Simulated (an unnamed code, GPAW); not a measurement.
## Energy-loss spectra of MoI2O2 (model structure) at finite momentum

What would EELS show for MoI2O2 (model structure) at finite q? The cell was made here by substitution or stacking, whether or not such a phase is known. The cell is first relaxed with the unnamed code.

Method: DFT, PBE, plane-wave PAW (GPAW data sets), scalar-relativistic, RPA, finite momentum transfer, in GPAW 26.7.0.

This is a report of a sequence of runs, with most program output left out.

## (1) Starting point

The cell holds 5 atoms: 2 I, 1 Mo and 2 O. Cell: a = 3.701 Å, b = 3.856 Å, c = 34.355 Å, α = 90.0°, β = 90.0°, γ = 90.0°. All W replaced by Mo in a single layer of WI2O2. Vacuum lies along c. The height across the vacuum is the one that the program set for its solve, not the one typed.

## (2) Relaxation

The structure was built or cut out here, so it is relaxed before any spectrum is computed.

This step: DFT, PBE, plane-wave PAW, default files, scalar-relativistic, relaxation (unnamed code).

Input file input.yaml:

```yaml
crystal:
  lattice:
    - [3.70121734, 0.0, 0.0]
    - [0.0, 3.85574741, 0.0]
    - [0.0, 0.0, 21.34500075]
  atoms:
    - { symbol: I, position: [0.0, 0.0, 0.62362897] }
    - { symbol: I, position: [0.0, 0.0, 0.37637103] }
    - { symbol: Mo, position: [0.0, 0.0, 0.5] }
    - { symbol: O, position: [0.5, 0.0, 0.5] }
    - { symbol: O, position: [0.0, 0.5, 0.5] }
  periodic: [true, true, false]
kpoints:
  mp_grid: { grid: [6, 6, 1] }
scf:
  occupations: { method: fermi_dirac, width: 0.05 }
hamiltonian:
  xc: pbe
output:
  forces: true
  stress: true
relax:
  f_tol: 0.02
  max_steps: 50
  cell: {}
```

The run is started by

```sh
$ dft run input.yaml --threads 1 --pin off --max-ram 4096MiB --backend cpu --events-out ev --progress --plain --runs-dir out
```

Elapsed: 1.8 min, on 1 thread of Intel Xeon Platinum 8488C (Sapphire Rapids), shared host; peak memory 0.78 GiB.

With the open boundary the program solves in a cell lengthened to 34.4 Å along the normal; volumes below are of that cell.

Relaxation path:

```csv
step,energy less that of the first step (eV),largest force component (eV/Å),volume (Å³)
1,0.0000,1.0153,490.29
2,-0.1281,0.5154,496.25
3,-0.1768,0.1563,495.94
4,-0.1811,0.0002,497.38
5,-0.1818,0.0010,496.22
6*,-0.1848,0.0010,496.22
7,-0.1847,0.0000,496.49
8*,-0.1848,0.0000,496.49
```

Relaxation steps marked * repeat the geometry before them on a plane-wave basis chosen anew for their cell, so energy and pressure can jump there.

Forces are held to the 8 operations that the run works with; a distortion that breaks them can't arise in this run.

```csv
cell as run,before,after,change
a (Å),3.701,3.801,+2.7 %
b (Å),3.856,3.802,-1.4 %
```

The atoms that moved most (Å, along periodic axes as changes of fractional coordinates times the final cell, across vacuum about the mean position):

```csv
atom,dx,dy,dz,length
I2,0.000,0.000,-0.101,0.101
I1,0.000,0.000,0.101,0.101
```

Final coordinates:

```xyz
5
Lattice="3.8015 0.0000 0.0000 0.0000 3.8016 0.0000 0.0000 0.0000 34.3554" Properties=species:S:1:pos:R:3
I     0.0000    0.0000   13.4126
I     0.0000    0.0000    7.9324
Mo    0.0000    0.0000   10.6725
O     1.9007    0.0000   10.6725
O     0.0000    1.9008   10.6725
```

## (3) Ground state

The self-consistent density comes first; it also tells whether there is a gap, which decides the occupations and the need for a Drude term.

This step: DFT, PBE, plane-wave PAW (GPAW data sets), scalar-relativistic, ground state (GPAW 26.7.0).

The cell differs from the one that the last finished run ended in (c 34.355 → 21.345 Å).

Input file gs.py:

```python
from ase import Atoms
from ase.dft.bandgap import bandgap
from gpaw import GPAW, PW, FermiDirac

atoms = Atoms(['I', 'I', 'Mo', 'O', 'O'],
              cell=[[3.801528766467, 0.000000000000, 0.000000000000],
                    [0.000000000000, 3.801528766467, 0.000000000000],
                    [0.000000000000, 0.000000000000, 21.345000750000]],
              scaled_positions=[[1.000000000000, 1.000000000000, 0.628373438000],
                                [0.000000000000, 0.000000000000, 0.371626562000],
                                [1.000000000000, 0.000000000000, 0.500000000000],
                                [0.500000000000, 0.000000000000, 0.500000000000],
                                [1.000000000000, 0.500000000000, 0.500000000000]],
              pbc=[True, True, False])
atoms.calc = GPAW(mode=PW(450), xc='PBE', kpts={'size': (6, 6, 1), 'gamma': True},
                  occupations=FermiDirac(0.05), maxiter=150, txt='gs.txt')
print('energy (eV)', atoms.get_potential_energy())
print('Fermi level (eV)', atoms.calc.get_fermi_level())
print('valence electrons', atoms.calc.get_number_of_electrons())
print('gap (eV)', bandgap(atoms.calc, output=None)[0])
print('direct gap (eV)', bandgap(atoms.calc, direct=True, output=None)[0])
atoms.calc.write('gs.gpw')
```

The run is started by

```sh
$ OMP_NUM_THREADS=1 python gs.py
```

Numbers from this step:

| Property | Result |
| --- | --- |
| energy | -28.49 eV |
| Fermi energy | -1.626 eV |
| electrons | 40 |

There are states at the Fermi level within the smearing, so the occupations stay smeared.

## (4) Bands for the response

The response needs many more empty bands than the density does.

This step: DFT, PBE, plane-wave PAW (GPAW data sets), scalar-relativistic, bands at fixed density (GPAW 26.7.0).

Input file nscf.py:

```python
from ase.dft.bandgap import bandgap
from gpaw import GPAW, FermiDirac

calc = GPAW('gs.gpw').fixed_density(kpts={'size': (18, 18, 1), 'gamma': True}, nbands=80, convergence={'bands': 74},
                                    occupations=FermiDirac(0.05), txt='nscf.txt')
print('gap (eV)', bandgap(calc, output=None)[0])
print('direct gap (eV)', bandgap(calc, direct=True, output=None)[0])
print('top band over the Fermi level (eV)', min(calc.get_eigenvalues(kpt=k)[73] for k in range(len(calc.get_ibz_k_points()))) - calc.get_fermi_level())
calc.write('full.gpw', mode='all')
```

The run is started by

```sh
$ OMP_NUM_THREADS=1 python nscf.py
```

## (5) Loss at finite momentum

At finite momentum transfer the loss function −Im 1/ε shows plasmons and single-particle transitions.

This step: DFT, PBE, plane-wave PAW (GPAW data sets), scalar-relativistic, RPA, finite momentum transfer (GPAW 26.7.0).

Input file eels.py:

```python
import numpy as np
from gpaw.response.df import DielectricFunction

df = DielectricFunction('full.gpw', frequencies={'type': 'nonlinear', 'domega0': 0.03, 'omega2': 8},
                        ecut=80,
                        eta=0.2,
                        nbands=74,
                        truncation='2D',
                        txt='df.txt')
for i, q_c in enumerate([[0.0555555556, 0.0000000000, 0.0000000000], [0.1666666667, 0.0000000000, 0.0000000000], [0.3333333333, 0.0000000000, 0.0000000000], [0.5000000000, 0.0000000000, 0.0000000000], [0.7777777778, 0.0000000000, 0.0000000000], [1.0000000000, 0.0000000000, 0.0000000000]]):
    df.get_eels_spectrum(xc='RPA', q_c=np.array(q_c), filename=f'eels_{i}.csv')
```

The run is started by

```sh
$ OMP_NUM_THREADS=1 python eels.py
```

This step gave:

| Quantity | Value |
| --- | --- |
| centre of weight of the strongest loss peak in the window | 2.774 eV |

The loss function −Im 1/ε(q,E) has structure finer than the step of the table below, so its rows give means over 1 eV, whole bins alone (the curve runs from 0 to 18.6 eV). Peaks (eV: height): q = 0.09 Å⁻¹ 2.6: 1.29, 11.0: 1.00, 15.2: 0.783; q = 0.28 Å⁻¹ 3.1: 0.434, 11.5: 0.533, 16.4: 0.612; q = 0.55 Å⁻¹ 3.3: 0.212, 16.7: 0.435; q = 0.83 Å⁻¹ 3.3: 0.170, 6.3: 0.111, 17.3: 0.324.

The momentum lies along (1.00, 0.00, 0.00); shown as far as the bands summed reach, 19 eV; for a sheet the height is as the program scales it. Table of loss function −Im 1/ε(q,E) by energy loss; means over each step:

```csv
energy loss (eV),q = 0.09 Å⁻¹,q = 0.28 Å⁻¹,q = 0.55 Å⁻¹,q = 0.83 Å⁻¹
1,0.129,0.0249,0.0108,0.00500
2,0.551,0.0962,0.0334,0.0192
3,1.03,0.340,0.141,0.0886
4,0.610,0.272,0.149,0.0911
5,0.506,0.251,0.129,0.0662
6,0.450,0.187,0.131,0.0911
7,0.353,0.156,0.0811,0.0655
8,0.451,0.165,0.0789,0.0606
9,0.665,0.250,0.109,0.0762
10,0.875,0.342,0.151,0.106
11,0.947,0.472,0.205,0.119
12,0.733,0.517,0.260,0.138
13,0.582,0.446,0.288,0.165
14,0.632,0.459,0.315,0.204
15,0.714,0.490,0.350,0.249
16,0.700,0.588,0.406,0.280
17,0.611,0.561,0.426,0.319
18,0.537,0.528,0.417,0.305
```

## (6) What came out

```
centre of weight of the strongest loss peak in the window (loss at finite momentum, q = 0.09 per Å) : 2.77 eV
```

At q = 0.09 Å⁻¹ the loss function has distinct maxima near 2.6 eV, 10.1 eV, 11.0 eV and 15.3 eV. Heights and fine structure depend on the k-mesh and the broadening typed. Spin-orbit coupling is left out although heavy atoms are present. The run has no spin polarisation; a magnetic or correlated state could open a gap and remove the low-energy features. The window ends at 19 eV, and stronger loss can lie above it. 

[Machine, clock and banner lines and Python warnings are left out of the logs.]

[Logs are printed without paths, hosts, clocks, repeated set-up lines and the standing remarks that a program may print on its own settings, such as how far it seeks lower states.]

[Hosts, paths, dates, database ids (printed as entryN), source tags and the programs' standing remarks are cut or masked in the printed files.]
